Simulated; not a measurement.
Planning a run of the program on P2Ru (Pnnm). The input:

```yaml
crystal:
  lattice:
    - [5.1169, 0.0, 0.0]
    - [0.0, 5.8915, 0.0]
    - [0.0, 0.0, 2.8709]
  atoms:
    - { symbol: P, position: [0.1617, 0.3727, 0.0] }
    - { symbol: P, position: [0.8383, 0.6273, 0.0] }
    - { symbol: P, position: [0.6617, 0.1273, 0.5] }
    - { symbol: P, position: [0.3383, 0.8727, 0.5] }
    - { symbol: Ru, position: [0.0, 0.0, 0.0] }
    - { symbol: Ru, position: [0.5, 0.5, 0.5] }
kpoints:
  mp_grid: { grid: [4, 4, 6] }
hamiltonian:
  xc: lda
  pseudopotentials: { kind: paw, paw: { folder: soft_1 }, xc_functional: pbe }
scf:
  occupations: { method: fixed }
gw:
  n_empty_bands: 555
  ecut_chi: 200.0
  qp_bands: [v2, c2]
  qp_kpoints: band_edges
  screening: { model: contour_deformation }
```

```sh
dft run input.yaml --threads 24 --pin off --max-ram 82944MiB --backend cuda --events-out ev --progress --plain --runs-dir out --devices 1 --max-vram 78GiB
```

Question: Estimate wall time and host memory on 1 × NVIDIA GB200 (shared by 2 runs) with 24 threads of Arm Neoverse V2, shared host.

It took 29 s; on shared hardware allow 14 s to 57 s. Peak host memory was 3.7 GiB. The sizes that set the cost: 1671 plane waves a state, 36 irreducible k points, 581 bands summed, 549 plane waves in the screening and 8 SCF cycles.

The screening grows as filled bands × empty bands × pairs of k points, times the square of the screening basis for the matrix.

[Paths, hosts, dates, memory and timing lines, banners, echoed tables and standing remarks are left out of the program output.]

[Logs are printed without paths, hosts, clocks, repeated set-up lines and the standing remarks that a program may print on its own settings, such as how far it seeks lower states.]

[Runs of the session that timed out or met a known fault of the program may be left out.]

[Cells called generated may have been cut or substituted from an entry of the Crystallography Open Database or the Materials Project.]

[Hosts, paths, dates, database ids (printed as entryN), source tags and the programs' standing remarks are cut or masked in the printed files.]
